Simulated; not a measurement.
# The vacancy V_Br in CsBr (Pm-3m) at charge −1, part 2 of 2

Wanted: the geometry of V_Br at charge −1 in CsBr (Pm-3m), and the states that it brings. We take a cell of 54 host atoms with 1 Br taken out.

Plane-wave PAW DFT, PBEsol and r2SCAN; relaxation and single points of a defect supercell at fixed charge in a uniform background.

So far: The starting structure; Relaxation, PBEsol.

### Step 3. Single point on the relaxed structure

Level of this step: plane-wave PAW DFT, PBEsol; single point of a charged defect supercell on the structure relaxed with PBEsol; PAW set soft_1.

Defect states can disperse in a cell of this size, so the energy is taken again at a 2×2×2 shifted mesh, on the relaxed structure. This run also reports how far each state near the gap is spread, and the spin density at the nuclei.

The sampling is now a 2×2×2 shifted mesh.

The input, qm1_M2.point/input.yaml:

```yaml
crystal:
  checkpoint: "../qm1_M2.relax.run"
  host: checkpoint
total_charge: -1
basis:
  ecutwfc: 420
  xc_grid: 2
hamiltonian:
  xc: pbesol
  pseudopotentials: { kind: paw, paw: { folder: soft_1 }, xc_functional: pbe }
kpoints:
  mp_grid: { grid: [2, 2, 2], shift: [0.5, 0.5, 0.5] }
magnetization:
  spin_polarized: true
  initial_magnetization: 2
  spin_locking: { lock_magnetization: hard }
scf:
  occupations: { method: fermi_dirac, width: 0.01 }
  max_iter: 60
output:
  forces: true
  eigenvalues: true
  charged_corrections:
    epsilon: 2.98
    static_epsilon: 12.13
    defect_position: [0.5, 0.5, 0.5]
  eigenstates: { localisation: true }
  populations: true
  efg: {}
checkpoint:
  read: "../qm1_M2.relax.run"
  write: "../qm1_M2.point.run"
  compress: false
  write_wavefunctions: false
  write_every: 100000
```

Run with:

```console
> dft run input.yaml --threads 4 --pin off --max-ram 15073MiB --backend cpu --events-out ev --progress --plain --runs-dir out
```

Numbers of over 12 decimals in the logs are rounded to 6 here.

Output:

```text
[...]
crystal.checkpoint: the structure is that of <dir>, a `relax` run, at its step 3: its result, under pbesol at a charge of -1 e; 53 atoms read, 0 with a starting moment; crystal.structure_sha256 for this input is
Cs: output.efg is read without spin–orbit coupling, which moves field gradients at and beside such atoms by some per cent and up to a factor of two; PAW files take it under magnetization.noncollinear and magnetization.spin_orbit
[...]
Crystal: 53 atoms, lattice volume = 2061.928 Å³
Basis set: ecut = 420 eV, 40339 PW (Γ), exchange–correlation on 180×180×180 points (8 copies of the dense FFT grid, shifted against one another)
Bands: 267, of which v1, the nominal top of the filled ones, is band 213 counted from 1 (212 counted from 0)
Symmetry: 1 space group operations
[...]
k-points: 4 of 8 (time reversal used)
[...]
Stability of the state it starts from, as read at its close in the collinear treatment: not read negative (Ritz values of 1 − χ₀K, real part plus size of imaginary part, from 0.15 to 0.29, by its mixing steps under no symmetry); [...]
Starting moments: Σ|m| = 2 μB on 53 of 53 sites; this step starts from the density that it was given
[...]
iter 1 solved again at ethr=9.98e-7 eV; its pass at ethr=3.10e-3 eV (dr2=4.25e-3 eV) is discarded
[...]
SCF iter   8: F=-222052.724231 eV  HF=-222052.724231 eV  |F-HF|=1.43e-8  |Δ(HF+E_count)|=   5.33e-8  Δρ=3.28e-7 (↑3.28e-7 ↓2.46e-7)  dr2=1.25e-8  dr2_m=3.45e-10  M=2.000 μB ∫|m|=2.015 μB  ethr=2.35e-11  ⟨swp⟩=9.5  Hψ=10724  notcnv=0
SCF 1 converged in 8 iterations: F = -222052.724231 eV  dr2 = 1.25e-8
[...]
SCF converged after 8 iterations
[...]
Magnetization: 2.0000 μB (214.0000 up, 212.0000 down)
Absolute magnetization: 2.0131 μB (∫|ρ↑−ρ↓|, with the PAW one-centre terms)
[...]
Per-site moments (μB) at R_I (Å): [(0.00871303, 1.511222), (0.00594938, 1.513314), (0.00796856, 1.514725), [... 50 left out ...]
Free energy (F): -222052.724231 eV
[...]
Internal energy: -222052.715837 eV  (E = F + TS)
E sigma→0 (E₀):  -222052.720034 eV
Entropy (-TS):   -0.008394 eV (-0.158 meV/atom)
Fermi energy:    7.952640 (↑ 8.162654, ↓ 5.413637) eV
[...]
--- Forces (eV/Å), atoms counted from 1 ---
  atom   1  Cs     0.00090536     0.00128477     0.00202867
  atom   2  Br     0.00537291     0.00839858     0.00537943
  [... 24 atoms left out ...]
  atom  27  Cs    -0.00364743    -0.00345831     0.00175055
  atom  28  Cs     0.00269606     0.00738341     0.00642040
  [... 3 atoms left out ...]
  atom  32  Cs     0.00144070     0.00717213    -0.00486946
  atom  33  Br     0.00385960     0.00166453     0.00187846
  atom  34  Cs    -0.00304122    -0.00131294     0.00438332
  [... 9 atoms left out ...]
  atom  44  Cs    -0.00007649     0.00302542    -0.00629375
  atom  45  Br    -0.00090306     0.00180715     0.00024665
  atom  46  Cs    -0.00350196    -0.00566245     0.00491352
  [... 3 atoms left out ...]
  atom  50  Cs    -0.00438310    -0.00677435    -0.01010290
  [... 1 atom left out ...]
  atom  52  Cs     0.00471901     0.00222433     0.00300613
  [... 1 atom left out ...]
  max |Σ_I F_I| component: 2.28e-6 eV/Å
--- PAW observables at the nuclei: V_zz in 10²¹ V/m², potentials from the cell's mean, atoms counted from 1 ---
  [... 52 lines on atoms farther from the defect left out ...]
  atom  27  Cs V_zz =    +1.471631   η = 0.0059   by run symmetry: allowed
            electrostatic potential = -9374.645889 V   contact ρ = 2042340.418470 e/Å³   contact ρ_s (e/Å³): all electrons +3.032218, valence +2.979549
  atom  28  Cs V_zz =    +1.415784   η = 0.0443   by run symmetry: allowed
[...]
atom  32  Cs V_zz =    +1.460027   η = 0.0489   by run symmetry: allowed
[...]
atom  33  Br V_zz =    +0.596740   η = 0.0800   by run symmetry: allowed
[...]
atom  34  Cs V_zz =    +1.429476   η = 0.0149   by run symmetry: allowed
[...]
atom  44  Cs V_zz =    +1.413587   η = 0.0438   by run symmetry: allowed
[...]
atom  45  Br V_zz =    +0.604847   η = 0.0801   by run symmetry: allowed
[...]
atom  46  Cs V_zz =    +1.409612   η = 0.0469   by run symmetry: allowed
[...]
atom  50  Cs V_zz =    +1.445890   η = 0.0786   by run symmetry: allowed
[...]
atom  52  Cs V_zz =    +1.477280   η = 0.0314   by run symmetry: allowed
[...]
--- Charged-cell corrections in eV (Makov–Payne, q = -1.000 e, ε = 2.980 of the electrons, 12.130 with the ions) ---
[...]
E_corr1          = +0.538583  (monopole, q²α_M/2εL)
  F Makov-Payne    = n/a  (the rows are of the electrons' constant alone; dft place-levels tells what screens the charge)
[...]
--- Band table (eV; the first three rows and the last of 8) ---
[...]
[... further k-points left out ...]
--- Löwdin populations: 53 sites ---
  site symbol       q [e]    m [muB]
     0     Cs      8.2734     0.0282
     1     Br      7.6729     0.0071
  [... 24 atoms left out ...]
    26     Cs      8.2994     0.0809
    27     Cs      8.2987     0.0795
  [... 3 atoms left out ...]
    31     Cs      8.2988     0.0796
    32     Br      7.6756     0.0119
    33     Cs      8.2987     0.0794
  [... 9 atoms left out ...]
    43     Cs      8.2988     0.0796
    44     Br      7.6756     0.0119
    45     Cs      8.2990     0.0800
  [... 3 atoms left out ...]
    49     Cs      8.2988     0.0795
  [... 1 atom left out ...]
    51     Cs      8.2995     0.0810
  [... 1 atom left out ...]
  spilling = 0.006741 (of n_electrons = 426.000000)
```

The job ended after 7.1 min (4 threads of Arm Neoverse V2, shared host; peak memory 9.8 GiB).

Reading the cycles: dr2 is the Hartree energy of the density residual (eV), the measure of convergence; HF is the Harris–Foulkes estimate of the energy, which meets the free energy F at convergence.

Under PBEsol at a 2×2×2 shifted mesh the largest force component on this structure is 0.01 eV/Å.

States next to the filling edge at the first k-point, on the run's own zero (eigenstates.tsv). The participation number counts the atoms that a state is spread over, of 53; bands count from 0.

```
spin  band  energy (eV)  occupation  participation  largest share on  share
down   206        2.997        1.00           21.7              Br37   0.08
down   207        3.003        1.00           24.0              Br16   0.07
down   208        3.004        1.00           24.3              Br43   0.07
down   209        3.004        1.00           24.7              Br49   0.07
down   210        3.058        1.00           28.3              Br43   0.05
down   211        3.059        1.00           28.3              Br16   0.04
down   212        7.762        0.00           20.4              Cs46   0.07
down   213        8.247        0.00           46.9               Cs1   0.03
down   214        8.248        0.00           46.9               Cs3   0.03
down   215        8.314        0.00           42.4              Cs52   0.05
down   216        8.562        0.00           39.3              Cs23   0.04
  up   208        2.999        1.00           24.1              Br49   0.07
  up   209        2.999        1.00           24.3              Br43   0.07
  up   210        3.053        1.00           28.3              Br43   0.05
  up   211        3.053        1.00           28.3              Br16   0.04
  up   212        7.032        1.00           12.5              Cs46   0.10
  up   213        8.142        0.89           50.1              Cs27   0.04
  up   214        8.189        0.07           46.8              Cs52   0.03
  up   215        8.190        0.06           46.8              Cs27   0.03
  up   216        8.492        0.00           39.8              Cs28   0.05
  up   217        8.495        0.00           40.1              Cs46   0.05
  up   218        8.515        0.00           39.3              Cs23   0.04
```

Löwdin populations of the atoms near the centre, and their excess over far atoms of the same element, which can also hold differences between inequivalent host sites (the log counts sites from 0):

```
atom  distance from the centre (Å)  electrons  excess
Cs52                          3.67      8.299   0.026
Cs46                          3.67      8.299   0.025
Cs32                          3.68      8.299   0.025
Cs27                          3.68      8.299   0.026
Cs50                          3.68      8.299   0.025
Cs44                          3.68      8.299   0.025
Cs34                          3.68      8.299   0.025
Cs28                          3.68      8.299   0.025
```

The atoms' spheres hold 0.52 of the 2 μB, none over 0.03 μB.

Isotropic hyperfine couplings from the contact spin densities (Fermi contact term with core polarisation, no dipolar part), the largest:

```
atom  isotope  distance from the centre (Å)  contact spin density (e/Å³)  A (MHz)
Cs52    133Cs                          3.67                         3.04    132.9
Cs27    133Cs                          3.68                         3.03    132.6
Cs46    133Cs                          3.67                         2.96    129.3
Cs50    133Cs                          3.68                         2.95    129.1
Cs44    133Cs                          3.68                         2.95    128.9
Cs28    133Cs                          3.68                         2.95    128.9
Cs32    133Cs                          3.68                         2.95    128.8
Cs34    133Cs                          3.68                         2.94    128.6
 Cs1    133Cs                         11.02                         2.32    101.3
 Cs3    133Cs                          9.24                         2.20     96.3
```

### Step 4. Single point, r2SCAN

r2SCAN on the same structure is run to see how far the result rests on the functional, though not on the errors that semilocal functionals share; the sampling changes too, to one point at (¼, ¼, ¼), so differences hold both changes. This run also reports how far each state near the gap is spread, and the spin density at the nuclei.

The sampling is now one point at (¼, ¼, ¼).

The input, qm1_M2.r2scan/input.yaml:

```yaml
crystal:
  checkpoint: "../qm1_M2.relax.run"
  host: checkpoint
total_charge: -1
basis:
  ecutwfc: 500
  xc_grid: 2
hamiltonian:
  xc: r2scan
  pseudopotentials: { kind: paw, paw: { folder: soft_1 } }
kpoints:
  mp_grid: { grid: [1, 1, 1], shift: [0.25, 0.25, 0.25] }
magnetization:
  spin_polarized: true
  initial_magnetization: 2
  spin_locking: { lock_magnetization: hard }
scf:
  occupations: { method: fermi_dirac, width: 0.01 }
  max_iter: 60
output:
  forces: true
  eigenvalues: true
  charged_corrections:
    epsilon: 2.98
    static_epsilon: 12.13
    defect_position: [0.5, 0.5, 0.5]
  eigenstates: { localisation: true }
  populations: true
  efg: {}
checkpoint:
  write: "../qm1_M2.r2scan.run"
  compress: false
  write_wavefunctions: false
  write_every: 100000
```

Output:

```text
[...]
Warning: This run holds its total moment fixed (magnetization.spin_locking.lock_magnetization: hard) and mixes its density by anderson or broyden (scf.mixing.algorithm, typed or taken by auto). [...]
[...]
Crystal: 53 atoms, lattice volume = 2061.928 Å³
Basis set: ecut = 500 eV, 52299 PW (Γ), exchange–correlation on 192×192×192 points (8 copies of the dense FFT grid, shifted against one another)
Bands: 267, of which v1, the nominal top of the filled ones, is band 213 counted from 1 (212 counted from 0)
Symmetry: 1 space group operations
[...]
k-points: 1
[...]
Starting moments: Σ|m| = 2 μB on 53 of 53 sites
[...]
atom  52  Cs V_zz =    +1.961579   η = 0.0342   by run symmetry: allowed
[...]
E_corr1          = +0.538583  (monopole, q²α_M/2εL)
[...]
--- Band table (eV) ---
[...]
--- Löwdin populations: 53 sites ---
  site symbol       q [e]    m [muB]
     0     Cs      8.2306     0.0018
     1     Br      7.6984     0.0005
  [... 24 atoms left out ...]
    26     Cs      8.2649     0.0616
    27     Cs      8.2679     0.0636
  [... 3 atoms left out ...]
    31     Cs      8.2681     0.0639
    32     Br      7.7023     0.0067
    33     Cs      8.2680     0.0637
  [... 9 atoms left out ...]
    43     Cs      8.2680     0.0638
    44     Br      7.7023     0.0067
    45     Cs      8.2683     0.0642
  [... 3 atoms left out ...]
    49     Cs      8.2679     0.0637
  [... 1 atom left out ...]
    51     Cs      8.2650     0.0617
  [... 1 atom left out ...]
  spilling = 0.007676 (of n_electrons = 426.000000)
[key lines of the parts left out:]
SCF converged after 27 iterations
Magnetization: 2.0000 μB (214.0000 up, 212.0000 down)
Free energy (F): -226234.233447 eV
Fermi energy:    8.334576 (↑ 8.561131, ↓ 5.464960) eV
```

Elapsed: 5.3 min, on 4 threads; peak memory 7.1 GiB; 21 min of CPU time.

Under r2SCAN at one point at (¼, ¼, ¼) the largest force component on this structure is 0.03 eV/Å.

The atoms' spheres hold 0.61 of the 2 μB, none over 0.04 μB.

Isotropic hyperfine couplings from the contact spin densities (Fermi contact term with core polarisation, no dipolar part), the largest:

```
atom  isotope  distance from the centre (Å)  contact spin density (e/Å³)  A (MHz)
Cs46    133Cs                          3.67                         1.38     60.4
Cs44    133Cs                          3.68                         1.37     60.1
Cs32    133Cs                          3.68                         1.37     59.9
Cs50    133Cs                          3.68                         1.37     59.8
Cs34    133Cs                          3.68                         1.37     59.8
```

From the caveats of place-levels on the PBEsol run of this state at a 2×2×2 shifted mesh, each cut to its opening words:

- charge −1 (2 μB): it parts from the run at its places by a charge that spreads by about 5.6 Å along one vector (2.2 Å or more is wide), by its potential at epsilon 2.98, taken [...]
- charge −1 (2 μB): its moments are held at its close (magnetization.spin_locking), by a field of 0.200 eV a Bohr magneton, and its energy and levels are of the state that this [...]

### Step 5. Outcome

```yaml
charge: −1
total_moment: 2.00 μB, locked in the input
energy_over_the_lowest_state_of_this_charge_uncorrected: 0.44 eV
energy_gained_in_the_first_finished_relaxation_of_this_state_as_set_up: 0.08 eV, from the randomly displaced start
largest_displacement_from_the_ideal_sites_pbesol: 0.01 Å
atoms_nearest_to_the_centre_pbesol: Cs 3.67, Cs 3.67, Cs 3.68, Cs 3.68, Cs 3.68, Cs 3.68, Cs 3.68, Cs 3.68 Å
states_at_the_filling_edge_pbesol_2x2x2_shifted_mesh: filled in part
states_at_the_filling_edge_r2scan_one_point_at: filled in part
```

At charge −1 the cell relaxes by 0.08 eV from its start (a figure that depends in part on that start) in its first finished relaxation; after the last one (PBEsol) atoms stand up to 0.01 Å from the ideal sites. place-levels (PBEsol) holds charge −1 at 0 μB (lowest) and 2 μB (0.41 eV over the lowest), and puts (0/−1) at 4.56 eV (with band filling) above the valence top, with a gap of 4.45 eV. Another run of this charge, with another spin or start, lies 0.44 eV lower under PBEsol at a 2×2×2 shifted mesh, so this is not the ground state. The energy fell by 0.084 eV from the randomly displaced start; against the sites as typed, Cs50 ends farthest off, by 0.01 Å, once the mean shift is taken out. Under PBEsol at a 2×2×2 shifted mesh, some levels at the filling edge are filled in part, under a smearing of 0.01 eV. Under PBEsol the spin or a carrier reads as spread out; as far as it is, those hyperfine couplings shrink as the cell grows and aren't those of a centre alone. Under r2SCAN at one point at (¼, ¼, ¼), some levels at the filling edge are filled in part, under a smearing of 0.01 eV. Under r2SCAN the spin or a carrier reads as spread out; as far as it is, those hyperfine couplings shrink as the cell grows and aren't those of a centre alone. What this leaves open (PBEsol results): PBEsol makes the gap too small and tends to spread out bound carriers; spin–orbit coupling, which can matter with heavy atoms, is left out.

[Logs are printed without paths, hosts, clocks, repeated set-up lines and the standing remarks that a program may print on its own settings, such as how far it seeks lower states.]

[Hosts, paths, dates, database ids (printed as entryN), source tags and the programs' standing remarks are cut or masked in the printed files.]

[A defect's name tells the site on which it was built; relaxed atoms can leave that site.]

[For some hosts the program warned that the k-mesh of the response run may be too coarse for force constants and the static dielectric constant; such warnings are not shown here.]
